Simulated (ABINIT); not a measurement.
# TlBr (Pm-3m): a self-consistent loop beyond G0W0, cycle by cycle

How far does self-consistency move the gap of TlBr (Pm-3m)?

Main program and level: ABINIT 10.8.3; PBE and many-body steps on it, plane waves.

## Step 1: Set-up

Symmetry: Pm-3m, No. 221, cubic system. Conventional cell: a = 3.980 Å, b = 3.980 Å, c = 3.980 Å, α = 90.00°, β = 90.00°, γ = 90.00°. Nearest to Tl lie 8 Br at 3.45 Å. Nearest to Br lie 8 Tl at 3.45 Å. Farther neighbours and most contacts between anions are not listed.

The cell and positions come from the Crystallography Open Database and are kept as given unless a step says otherwise. Spin-orbit coupling is left out unless a step names it.

## Step 2: Empty states on the mesh, 4×4×4 mesh, 129 bands

This step: ABINIT 10.8.3; DFT, PBE, plane waves, norm-conserving pseudopotentials.

The sums over transitions need many empty states on a uniform mesh; this step solves for them.

The input, run.abi:

```
acell 3*1.0 Angstrom
rprim 
  3.980000000000 0.000000000000 0.000000000000
  0.000000000000 3.980000000000 0.000000000000
  0.000000000000 0.000000000000 3.980000000000
ntypat 2
znucl 81 35
natom 2
typat 1 2
xred 
  0.000000000000 0.000000000000 0.000000000000
  0.500000000000 0.500000000000 0.500000000000
pp_dirpath "pseudos"
pseudos "Tl.upf, Br.upf"
ecut 34
ngkpt 4 4 4
nshiftk 1
shiftk 0 0 0
kptopt 1
chksymbreak 0
irdden 1
istwfk *1
nband 129
prtvol 0
optdriver 6
gwr_task "HDIAGO"
paral_kgb 0
occopt 1
indata_prefix "in"
outdata_prefix "out"
tmpdata_prefix "tmp"
```

Started as:

```bash
OMP_NUM_THREADS=1 mpirun -n 4 abinit run.abi > log
```

What it wrote:

```text
.Version 10.8.3 of ABINIT. v10.8.2 released Aug 2026.

 Symmetries : space group Pm -3 m (#221); Bravais cP (primitive cubic)
[... echo of the input left out ...]
== DATASET  1 ==================================================================
-   mpi_nproc: 4, omp_nthreads: 1 (-1 if OMP is not activated)

--- !DatasetInfo
iteration_state: {dtset: 1, }
dimensions: {natom: 2, nkpt: 10, mband: 129, nsppol: 1, nspinor: 1, nspden: 1, mpw: 4068, }
cutoff_energies: {ecut:  34.0, pawecutdg:  -1.0, }
[...]
Direct band gap semiconductor
 Fundamental gap:     1.862 (eV)
   VBM:     3.826 (eV) at k: [ 5.0000E-01,  0.0000E+00,  0.0000E+00]
   CBM:     5.688 (eV) at k: [ 5.0000E-01,  0.0000E+00,  0.0000E+00]
 Direct gap:         1.862 (eV) at k: [ 5.0000E-01,  0.0000E+00,  0.0000E+00]

== END DATASET(S) ==============================================================
================================================================================

 -outvars: echo values of variables after computation  --------
           etotal      0.0000000000E+00
            nband         129
             nkpt          10
          spgroup         221
 [... the other variables as echoed above ...]

 Calculation completed.
```

It took 2.3 min on 4 MPI ranks of Arm Neoverse V1, shared host; peak memory 3.7 GiB; 9.2 min of CPU time.

Numbers from this step:

| Item | Value |
| --- | --- |
| gap | 1.862 eV |
| k of the valence top | 0.5, 0, 0 |
| k of the conduction bottom | 0.5, 0, 0 |
| least direct gap | 1.862 eV |
| k points computed | 10 |
| lowest point of the top converged band, above the valence top | 72.2917 eV |

On this mesh the gap is 1.862 eV.

The density comes from a self-consistent run that is not shown.

## Step 3: Screening, 4×4×4 mesh, 121 bands, screening to 136.1 eV

The RPA dielectric matrix is built and inverted for each q.

This step: RPA screening on PBE, plane waves, norm-conserving pseudopotentials.

run.abi, as its differences from that of step 2:

```diff
@@ -20,10 +20,11 @@
 chksymbreak 0
-irdden 1
 istwfk *1
-nband 129
-prtvol 0
-optdriver 6
-gwr_task "HDIAGO"
-paral_kgb 0
 occopt 1
+irdwfk 1
+optdriver 3
+nband 121
+ecuteps 5
+inclvkb 2
+awtr 1
+symchi 1
 indata_prefix "in"
```

What it wrote:

```text
.Version 10.8.3 of ABINIT. v10.8.2 released Aug 2026.

 Symmetries : space group Pm -3 m (#221); Bravais cP (primitive cubic)
[... echo of the input left out ...]
== DATASET  1 ==================================================================
-   mpi_nproc: 4, omp_nthreads: 1 (-1 if OMP is not activated)

--- !DatasetInfo
iteration_state: {dtset: 1, }
dimensions: {natom: 2, nkpt: 10, mband: 121, nsppol: 1, nspinor: 1, nspden: 1, mpw: 4068, }
cutoff_energies: {ecut:  34.0, pawecutdg:  -1.0, }
electrons: {nelect:   3.80000000E+01, charge:   0.00000000E+00, occopt:   1.00000000E+00, tsmear:   1.00000000E-02, }

 SCREENING: Calculation of the susceptibility and dielectric matrices

 Based on a program developped by R.W. Godby, V. Olevano, G. Onida, and L. Reining.
 Incorporated in ABINIT by V. Olevano, G.-M. Rignanese, and M. Torrent.
.Using double precision arithmetic ; gwpc =  8

[... cell and pseudopotentials left out ...]
--------------------------------------------------------------------------------

 ==== K-mesh for the wavefunctions ====
 Number of points in the irreducible wedge :    10
[... list of points left out ...]
 Together with 48 symmetry operations and time-reversal symmetry
 yields    64 points in the full Brillouin Zone.

 ==== Q-mesh for the screening function ====
 Number of points in the irreducible wedge :    10
[... list of points left out ...]
 Together with 48 symmetry operations and time-reversal symmetry
 yields    64 points in the full Brillouin Zone.

 setmesh: FFT mesh size selected  =    27x   27x   27
          total number of points  =        19683

 vcoul_init : cutoff-mode = AUXILIARY_FUNCTION
 q-points for optical limit:   1
     1)      0.000010    0.000020    0.000030

- screening: taking advantage of time-reversal symmetry
- Maximum band index for partially occupied states nbvw = 19
- Remaining bands to be divided among processors   nbcw = 102
- Number of bands treated by each node ~25

 Number of electrons calculated from density =   38.0000; Expected =   38.0000
 average of density, n =  0.089318
 r_s =    1.3878
 omega_plasma =   28.8287 [eV]

 calculating chi0 at frequencies [eV] :
  1    0.000000E+00    0.000000E+00
  2    0.000000E+00    2.882866E+01

--------------------------------------------------------------------------------
  q-point number  1        q = ( 0.000000, 0.000000, 0.000000) [r.l.u.]
--------------------------------------------------------------------------------
[... chi0 elements left out ...]
 For q-point:  0.000010 0.000020 0.000030
  dielectric constant =   6.5196
  dielectric constant without local fields =   7.5415

  Average fulfillment of the sum rule on Im[epsilon] for q-point    1 :     63.84  [%]
[... wings left out ...]
  q-point number  2        q = ( 0.250000, 0.000000, 0.000000) [r.l.u.]
--------------------------------------------------------------------------------
[... chi0 elements left out ...]
  Average fulfillment of the sum rule on Im[epsilon] for q-point    2 :     76.92  [%]

 [... 8 further q-points ...]
```

Elapsed: 67 s, on 4 MPI ranks; peak memory 1 GiB.

This step gave:

```
ε∞ with local fields, on this mesh, along the program's q direction : 6.520
the same without local fields                                       : 7.542
plasma frequency                                                    : 28.83 eV
plane waves in the screening matrix                                 : 251
```

Local fields lower ε∞ by 14 %. On a Γ-centred mesh this coarse the value itself is usually too large, while a short band sum pulls it down.

## Step 4: G0W0

The self-energy is evaluated for the states that the input lists, and the levels follow from it, in one-shot runs by the linearised quasiparticle equation.

This step: G0W0 on PBE, plane waves, norm-conserving pseudopotentials.

run.abi, as its differences from that of step 3:

```diff
@@ -23,8 +23,17 @@
 irdwfk 1
-optdriver 3
+optdriver 4
 nband 121
+gwcalctyp 0
+ecutsigx 34
+symsigma 1
+nkptgw 2
+kptgw 
+  0.5000000000 0.0000000000 0.0000000000
+  0.0000000000 0.0000000000 0.0000000000
+bdgw 
+  17 22
+  17 21
 ecuteps 5
-inclvkb 2
-awtr 1
-symchi 1
+irdscr 1
+ppmodel 1
 indata_prefix "in"
```

What it wrote:

```text
.Version 10.8.3 of ABINIT. v10.8.2 released Aug 2026.

 Symmetries : space group Pm -3 m (#221); Bravais cP (primitive cubic)
[... echo of the input left out ...]
== DATASET  1 ==================================================================
-   mpi_nproc: 4, omp_nthreads: 1 (-1 if OMP is not activated)

--- !DatasetInfo
iteration_state: {dtset: 1, }
dimensions: {natom: 2, nkpt: 10, mband: 121, nsppol: 1, nspinor: 1, nspden: 1, mpw: 4068, }
cutoff_energies: {ecut:  34.0, pawecutdg:  -1.0, }
electrons: {nelect:   3.80000000E+01, charge:   0.00000000E+00, occopt:   1.00000000E+00, tsmear:   1.00000000E-02, }

 SIGMA: Calculation of the GW corrections

 Based on a program developped by R.W. Godby, V. Olevano, G. Onida, and L. Reining.
 Incorporated in ABINIT by V. Olevano, G.-M. Rignanese, and M. Torrent.
.Using double precision arithmetic ; gwpc =  8

[... cell and pseudopotentials left out ...]
--------------------------------------------------------------------------------

 ==== K-mesh for the wavefunctions ====
 Number of points in the irreducible wedge :    10
[... list of points left out ...]
 Together with 48 symmetry operations and time-reversal symmetry
 yields    64 points in the full Brillouin Zone.

 ==== Q-mesh for screening function ====
 Number of points in the irreducible wedge :    10
[... list of points left out ...]
 Together with 48 symmetry operations and time-reversal symmetry
 yields    64 points in the full Brillouin Zone.

 vcoul_init : cutoff-mode = AUXILIARY_FUNCTION
 q-points for optical limit:   1
     1)      0.000010    0.000020    0.000030
 setmesh: FFT mesh size selected  =    40x   40x   40
          total number of points  =        64000

 Number of electrons calculated from density =   38.0000; Expected =   38.0000
 average of density, n =  0.089318
 r_s =    1.3878
 omega_plasma =   28.8287 [eV]

 === KS Band Gaps ===
  >>>> For spin  1
   Minimum direct gap =   1.8625 [eV], located at k-point      :   0.5000  0.0000  0.0000
   Fundamental gap    =   1.8625 [eV], Top of valence bands at :   0.5000  0.0000  0.0000
                                       Bottom of conduction at :   0.5000  0.0000  0.0000
 SIGMA fundamental parameters:
 PLASMON POLE MODEL  1
 number of plane-waves for SigmaX                 3959
 number of plane-waves for SigmaC and W            251
 number of plane-waves for wavefunctions          3959
 number of bands                                   121
 number of independent spin polarizations            1
 number of spinorial components                      1
 number of k-points in IBZ                          10
 number of q-points in IBZ                          10
 number of symmetry operations                      48
 number of k-points in BZ                           64
 number of q-points in BZ                           64
 number of frequencies for dSigma/dE                 9
 frequency step for dSigma/dE [eV]                0.25
 number of omega for Sigma on real axis              0
 max omega for Sigma on real axis  [eV]           0.00
 zcut for avoiding poles [eV]                     0.10

 EPSILON^-1 parameters (SCR file):
 dimension of the eps^-1 matrix on file            251
 dimension of the eps^-1 matrix used               251
 number of plane-waves for wavefunctions          3959
 number of bands                                   121
 number of q-points in IBZ                          10
 number of frequencies                               2
 number of real frequencies                          1
 number of imag frequencies                          1

 matrix elements of self-energy operator (all in [eV])

 Perturbative Calculation

--- !SelfEnergy_ee
iteration_state: {dtset: 1, }
kpoint     : [   0.500,    0.000,    0.000, ]
spin       : 1
KS_gap     :    1.862
QP_gap     :    3.408
Delta_QP_KS:    1.546
data: !SigmaeeData |
     Band     E0 <VxcDFT>   SigX SigC(E0)      Z dSigC/dE  Sig(E)    E-E0       E
       17   3.024 -14.779 -19.802   2.848   0.795  -0.258 -16.508  -1.730   1.294
       18   3.024 -14.779 -19.802   2.848   0.795  -0.258 -16.508  -1.730   1.294
       19   3.826 -14.940 -18.381   1.713   0.807  -0.239 -16.335  -1.395   2.431
       20   5.688  -9.447  -6.169  -3.098   0.832  -0.201  -9.297   0.150   5.839
       21   9.598 -10.016  -5.523  -3.778   0.825  -0.213  -9.426   0.590  10.187
       22   9.598 -10.016  -5.523  -3.778   0.825  -0.213  -9.426   0.590  10.187

--- !SelfEnergy_ee
iteration_state: {dtset: 1, }
kpoint     : [   0.000,    0.000,    0.000, ]
spin       : 1
KS_gap     :    8.321
QP_gap     :   10.296
Delta_QP_KS:    1.975
data: !SigmaeeData |
     Band     E0 <VxcDFT>   SigX SigC(E0)      Z dSigC/dE  Sig(E)    E-E0       E
       17   2.525 -13.885 -18.874   2.853   0.794  -0.260 -15.580  -1.695   0.830
       18   2.525 -13.885 -18.874   2.853   0.794  -0.260 -15.580  -1.695   0.830
       19   2.525 -13.885 -18.874   2.853   0.794  -0.260 -15.580  -1.695   0.830
       20  10.846  -8.544  -4.214  -3.992   0.828  -0.208  -8.264   0.280  11.126
       21  10.846  -8.544  -4.214  -3.992   0.828  -0.208  -8.264   0.280  11.126

== END DATASET(S) ==============================================================
================================================================================

 -outvars: echo values of variables after computation  --------
           etotal      0.0000000000E+00
            nband         121
             nkpt          10
          spgroup         221
 [... the other variables as echoed above ...]

 Calculation completed.
```

It took 19 s on 4 MPI ranks; peak memory 0.96 GiB; 75 s of CPU time.

Numbers from this step:

```yaml
g0w0_gap_on_the_points_computed: 3.408 eV
starting_gap_on_the_mesh: 1.862 eV
k_of_the_valence_top: 0.5, 0, 0
k_of_the_conduction_bottom: 0.5, 0, 0
z_at_the_valence_top: 0.807
z_at_the_conduction_bottom: 0.832
least_direct_g0w0_gap_on_the_computed_points: 3.408 eV
```

The gap on the mesh goes from 1.86 eV to 3.41 eV, a correction of +1.55 eV.

## Step 5: QSGW, cycle 1

This step: QSGW on PBE, plane waves, norm-conserving pseudopotentials.

run.abi, as its differences from that of step 4:

```diff
@@ -25,12 +25,28 @@
 nband 121
-gwcalctyp 0
+gwcalctyp 28
 ecutsigx 34
-symsigma 1
-nkptgw 2
+symsigma 0
+nkptgw 10
 kptgw 
+  0.0000000000 0.0000000000 0.0000000000
+  0.2500000000 0.0000000000 0.0000000000
   0.5000000000 0.0000000000 0.0000000000
-  0.0000000000 0.0000000000 0.0000000000
+  0.2500000000 0.2500000000 0.0000000000
+  0.5000000000 0.2500000000 0.0000000000
+  0.5000000000 0.5000000000 0.0000000000
+  0.2500000000 0.2500000000 0.2500000000
+  0.5000000000 0.2500000000 0.2500000000
+  0.5000000000 0.5000000000 0.2500000000
+  0.5000000000 0.5000000000 0.5000000000
 bdgw 
-  17 22
-  17 21
+  16 37
+  16 37
+  16 37
+  16 37
+  16 37
+  16 37
+  16 37
+  16 37
+  16 37
+  16 37
 ecuteps 5
@@ -38,2 +54,3 @@
 ppmodel 1
+rhoqpmix 0.3
 indata_prefix "in"
```

What it wrote:

```text
.Version 10.8.3 of ABINIT. v10.8.2 released Aug 2026.

 Symmetries : space group Pm -3 m (#221); Bravais cP (primitive cubic)
[... echo of the input left out ...]
== DATASET  1 ==================================================================
-   mpi_nproc: 4, omp_nthreads: 1 (-1 if OMP is not activated)

--- !DatasetInfo
iteration_state: {dtset: 1, }
dimensions: {natom: 2, nkpt: 10, mband: 121, nsppol: 1, nspinor: 1, nspden: 1, mpw: 4068, }
cutoff_energies: {ecut:  34.0, pawecutdg:  -1.0, }
electrons: {nelect:   3.80000000E+01, charge:   0.00000000E+00, occopt:   1.00000000E+00, tsmear:   1.00000000E-02, }

 SIGMA: Calculation of the GW corrections

 Based on a program developped by R.W. Godby, V. Olevano, G. Onida, and L. Reining.
 Incorporated in ABINIT by V. Olevano, G.-M. Rignanese, and M. Torrent.
.Using double precision arithmetic ; gwpc =  8

[... cell and pseudopotentials left out ...]
--------------------------------------------------------------------------------

 ==== K-mesh for the wavefunctions ====
 Number of points in the irreducible wedge :    10
[... list of points left out ...]
 Together with 48 symmetry operations and time-reversal symmetry
 yields    64 points in the full Brillouin Zone.

 ==== Q-mesh for screening function ====
 Number of points in the irreducible wedge :    10
[... list of points left out ...]
 Together with 48 symmetry operations and time-reversal symmetry
 yields    64 points in the full Brillouin Zone.

 vcoul_init : cutoff-mode = AUXILIARY_FUNCTION
 q-points for optical limit:   1
     1)      0.000010    0.000020    0.000030
 setmesh: FFT mesh size selected  =    40x   40x   40
          total number of points  =        64000

 Number of electrons calculated from density =   38.0000; Expected =   38.0000
[...]
spin       : 1
KS_gap     :    4.804
QP_gap     :    7.172
Delta_QP_KS:    2.368
data: !SigmaeeData |
     Band     E_DFT   <VxcDFT>   E(N-1)  <Hhartree>   SigX  SigC[E(N-1)]    Z     dSigC/dE  Sig[E(N)]  DeltaE  E(N)_pert E(N)_diago
[...]
--- !SelfEnergy_ee
iteration_state: {dtset: 1, }
kpoint     : [   0.500,    0.500,    0.500, ]
spin       : 1
KS_gap     :    4.067
QP_gap     :    6.515
Delta_QP_KS:    2.448
data: !SigmaeeData |
     Band     E_DFT   <VxcDFT>   E(N-1)  <Hhartree>   SigX  SigC[E(N-1)]    Z     dSigC/dE  Sig[E(N)]  DeltaE  E(N)_pert E(N)_diago
[...]
36    25.400    -8.089    25.400    33.489    -2.258    -5.573     1.000     0.000    -7.831     0.257    25.658    25.657
       37    25.400    -8.089    25.400    33.489    -2.258    -5.573     1.000     0.000    -7.831     0.258    25.658    25.659

 New Fermi energy :        1.463187E-01 Ha ,    3.981534E+00 eV

 === QP Band Gaps ===
  >>>> For spin  1
   Minimum direct gap =   3.7494 [eV], located at k-point      :   0.5000  0.0000  0.0000
   Fundamental gap    =   3.7494 [eV], Top of valence bands at :   0.5000  0.0000  0.0000
                                       Bottom of conduction at :   0.5000  0.0000  0.0000

 writing QP data on file : out_QPS

 Convergence of QP corrections
 >>>>> For spin  1 <<<<<
.  kptgw no:  1; Maximum DeltaE = (   0.000   0.000) for band index:  2
.  kptgw no:  2; Maximum DeltaE = (   0.674   0.000) for band index:  2
.  kptgw no:  3; Maximum DeltaE = (   0.483   0.000) for band index:  2
[...]
.  kptgw no:  9; Maximum DeltaE = (   0.323  -0.031) for band index:  4
.  kptgw no: 10; Maximum DeltaE = (   0.325  -0.002) for band index:  2

== END DATASET(S) ==============================================================
================================================================================

 -outvars: echo values of variables after computation  --------
           etotal      0.0000000000E+00
            nband         121
             nkpt          10
          spgroup         221
 [... the other variables as echoed above ...]

 Calculation completed.
```

The job ended after 8.8 min (4 MPI ranks; peak memory 1.8 GiB; 35 min of CPU time).

Numbers from this step:

```yaml
quasiparticle_gap_on_the_mesh: 3.749 eV
gap_of_the_density_functional_on_the_mesh: 1.862 eV
k_of_the_valence_top: 0.5, 0, 0
k_of_the_conduction_bottom: 0.5, 0, 0
z_at_the_valence_top: 1
z_at_the_conduction_bottom: 1
least_direct_quasiparticle_gap_on_the_computed_points: 3.749 eV
```

Against G0W0 in ABINIT (4×4×4 mesh, 121 bands, screening to 136.1 eV, Godby-Needs plasmon pole), the gap moves by +0.341 eV.

[end of part 1 of 4]

[Paths, hosts, dates, memory and timing lines, banners, echoed tables and standing remarks are left out of the program output.]

[Logs are printed without paths, hosts, clocks, repeated set-up lines and the standing remarks that a program may print on its own settings, such as how far it seeks lower states.]

[Runs of the session that timed out or met a known fault of the program may be left out.]

[Hosts, paths, dates, database ids (printed as entryN), source tags and the programs' standing remarks are cut or masked in the printed files.]

[G0W0 gaps are taken among the corrected bands and points alone; a level outside them can change the order at an edge.]

[Where the unnamed code stands beside ABINIT at settings called matched, ABINIT's density can come from a denser mesh and the files from another edition; pairs whose starting gaps differed by over 0.03 eV were left out, so agreement reads better than it is.]
